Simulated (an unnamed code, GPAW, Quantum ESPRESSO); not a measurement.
# The (100) face of LiPb (slab Li4Pb3): surface electronic structure, part 9 of 9

How far below the vacuum do the levels of the (100) face of LiPb (slab Li4Pb3) lie, and where along the normal do they sit?

unnamed code, Quantum ESPRESSO 7.5 and GPAW 26.7.0; DFT, PBEsol, plane-wave PAW, default files, scalar-relativistic (the session's first sound run).

So far, work function, upper face (eV): step 2 (relaxing the atoms, PBEsol) 2.9; step 4 (with spin–orbit coupling, PBEsol spin-orbit) 2.73; step 5 (with LDA) 2.93; step 7 (Quantum ESPRESSO: planar potential) 2.84; step 10 (the same cell in GPAW, PBEsol, GPAW) 2.83.

### 11. GPAW with atomic orbitals (continued)

Level of this step: DFT, PBEsol, PAW datasets of GPAW, numerical atomic orbitals (LCAO), scalar-relativistic (GPAW).

From the Fermi level. Planar mean, electrostatic potential against z:

z (Å), planar mean, electrostatic potential (eV) and a bar from the least value:
```
      0.0        2.6 ##############################
      0.5        2.6 ##############################
      1.0        2.6 ##############################
      1.5        2.6 ##############################
      2.0        2.6 ##############################
      2.5        2.6 ##############################
      3.0        2.6 ##############################
      3.5        2.6 ##############################
      4.0        2.6 ##############################
      4.5        2.5 ##############################
      5.0        2.4 ##############################
      5.5        2.0 #############################
      6.0        1.2 ############################
      6.5       -0.7 #########################
      7.0       -1.8 #######################
      7.5       -3.4 ####################
      8.0      -13.1 #####
      8.5      -16.2 
      9.0       -4.9 ##################
      9.5       -0.7 #########################
     10.0       -1.3 ########################
     10.5       -0.7 #########################
     11.0       -2.8 #####################
     11.5      -13.2 #####
     12.0      -15.9 
     12.5       -4.6 ###################
     13.0       -0.6 #########################
     13.5       -1.3 ########################
     14.0       -0.7 #########################
     14.5       -3.0 #####################
     15.0      -13.5 ####
     15.5      -15.8 #
     16.0       -5.0 ##################
     16.5       -1.8 #######################
     17.0       -1.2 ########################
     17.5        0.8 ###########################
     18.0        1.9 #############################
     18.5        2.3 ##############################
     19.0        2.5 ##############################
     19.5        2.6 ##############################
     20.0        2.6 ##############################
     20.5        2.6 ##############################
     21.0        2.6 ##############################
     21.5        2.6 ##############################
     22.0        2.6 ##############################
     22.5        2.6 ##############################
     23.0        2.6 ##############################
     23.5        2.6 ##############################
```

The DOS has structure finer than the step of the table below, so its rows give means over 0.5 eV, whole bins alone (the curve runs from -18.2 to 3.85 eV). Peaks (eV: height): -16.65: 87.3.

Table of DOS by E, zero at the Fermi level; means over each step:

| E (eV) | DOS (states/eV/cell) |
| --- | --- |
| -17.5 | 1.0e-4 |
| -17.0 | 13.6 |
| -16.5 | 46.3 |
| -16.0 | 0.139 |
| -15.5 | 0 |
| -15.0 | 0 |
| -14.5 | 0 |
| -14.0 | 0 |
| -13.5 | 0 |
| -13.0 | 0 |
| -12.5 | 0 |
| -12.0 | 0 |
| -11.5 | 0 |
| -11.0 | 0 |
| -10.5 | 0.142 |
| -10.0 | 0.800 |
| -9.5 | 1.39 |
| -9.0 | 2.21 |
| -8.5 | 2.36 |
| -8.0 | 2.00 |
| -7.5 | 1.70 |
| -7.0 | 0.858 |
| -6.5 | 0.383 |
| -6.0 | 0.152 |
| -5.5 | 0.00180 |
| -5.0 | 0 |
| -4.5 | 1.0e-4 |
| -4.0 | 0.192 |
| -3.5 | 1.21 |
| -3.0 | 2.39 |
| -2.5 | 2.85 |
| -2.0 | 3.54 |
| -1.5 | 2.94 |
| -1.0 | 2.73 |
| -0.5 | 2.93 |
| 0.0 | 2.35 |
| 0.5 | 2.08 |
| 1.0 | 2.24 |
| 1.5 | 2.57 |
| 2.0 | 2.64 |
| 2.5 | 4.16 |
| 3.0 | 4.53 |
| 3.5 | 2.92 |

Levels are drawn here with a half width of 0.05 eV, so heights of A(k,E) don't compare between steps with other widths.

### 12. Cross-check between programs

Same cell, functional and SCF mesh; potentials, basis and cutoffs are each program's own. Levels count from each run's own zero. The LCAO run uses a double-zeta polarised basis, which isn't converged: its levels can miss those of plane waves by tenths of an eV or more, filled ones included.

| quantity | unnamed code | QE | GPAW | GPAW LCAO |
| --- | --- | --- | --- | --- |
| work function, upper face (eV) | 2.84 | 2.84 | 2.83 | 2.58 |
| level at M (eV) | -2.10 | -2.10 | -2.10 | -2.12 |
| level at M (eV) | -1.17 | -1.17 | -1.18 | -1.18 |
| level at M (eV) | 0.05 | 0.05 | 0.04 | 0.05 |
| level at M (eV) | 1.87 | 1.86 | 1.85 | 1.89 |
| level at Γ (eV) | -2.09 | -2.09 | -2.09 | -2.10 |
| level at Γ (eV) | -0.44 | -0.44 | -0.44 | -0.43 |
| level at Γ (eV) | 0.99 | 0.98 | 0.99 | 1.16 |
| level at Γ (eV) | 1.90 | 1.88 | 1.89 | - |
| level at X (eV) | -2.21 | -2.21 | -2.21 | -2.22 |
| level at X (eV) | -0.63 | -0.62 | -0.63 | -0.60 |
| level at X (eV) | 1.63 | 1.62 | 1.63 | 1.84 |
| level at X (eV) | 2.11 | 2.11 | 2.12 | 2.11 |

### 13. Outcome

| Property | Result |
| --- | --- |
| work function | 2.84 eV |
| states held at the top | 2.29 eV at X (47 % on each face) |

The Fermi level of the (100) face of LiPb (slab Li4Pb3) lies 2.84 eV below the vacuum. 1 level of weight over 0.3 between −3.0 and 3.0 eV at the labelled points keeps to the outer layers (over 36 % in the top region, under 6 % in the middle), as surface states do (in so thin a slab a quantum-well level with a node in the middle can look the same); it lies at 2.29 eV (X), an empty state that only inverse or two-photon photoemission would see. At 21.2 eV the valence spectrum has its highest listed peaks within 10.8 eV at 0.8 eV (Pb 6p) and 2.0 eV (Pb 6p). At 1486.7 eV the valence spectrum has its highest listed peaks within 13 eV at 0.8 eV (Pb 6p), 2.0 eV (Pb 6p) and 8.6 eV (Pb 6s), and the deeper Pb 5d line at 16.6 eV is higher still (without the spin–orbit splitting that a measurement shows). The shell named is the one with most of the intensity, cross sections included, not always the one with most states there. With spin-orbit coupling on, the work function moves from 2.84 to 2.73 eV. With LDA, the work function moves from 2.84 to 2.93 eV. The plane-wave programs agree on the work function, upper face to 0.01 eV. Over the 12 levels in this table, those of QE differ from the unnamed code's by 0.004 eV on average and 0.014 eV at most, matching each to the nearest level within 0.3 eV. Over the 12 levels in this table, those of GPAW differ from the unnamed code's by 0.005 eV on average and 0.014 eV at most, matching each to the nearest level within 0.3 eV. Over the 11 levels in this table, those of GPAW LCAO differ from the unnamed code's by 0.047 eV on average and 0.219 eV at most, matching each to the nearest level within 0.3 eV; 1 of 12 found no partner that near. Semilocal functionals put filled localised shells such as Pb 5d too near the top of the filled states. Small or evenly spaced maxima in the DOS and spectra can be ripples of the k-mesh or the slab's few quantum-well levels. The slab's own atoms span 10.0 Å, so bulk bands appear as a few quantum-well levels, and states of the two faces can mix.

Wall times in the study that this comes from, which may hold more runs than are used here (Li4Pb3, 7 atoms), on shared hosts:

| program | run | level | k-mesh | cutoff | hardware | wall time |
| --- | --- | --- | --- | --- | --- | --- |
| unnamed code | SCF, states at listed k-points, fields at the nuclei and DOS | PBEsol | 10×10×1 | 420 eV | 4 threads of Intel Xeon Platinum 8375C at 2.90GHz (Ice Lake) | 8.1 s |
| unnamed code | SCF and bands | PBEsol, spin-orbit | 10×10×1 | 420 eV | 4 threads of Intel Xeon Platinum 8375C at 2.90GHz (Ice Lake) | 79 s |

Each time is that of one step. Some steps read the files of earlier runs, which need not all be listed here.

[Logs are printed without paths, hosts, clocks, repeated set-up lines and the standing remarks that a program may print on its own settings, such as how far it seeks lower states.]

[Hosts, paths, dates, database ids (printed as entryN), source tags and the programs' standing remarks are cut or masked in the printed files.]

[Maps of the electrostatic potential energy from the unnamed code leave out the sawtooth potential of an applied field or a dipole correction, so their vacuum need not be flat; work functions include it.]
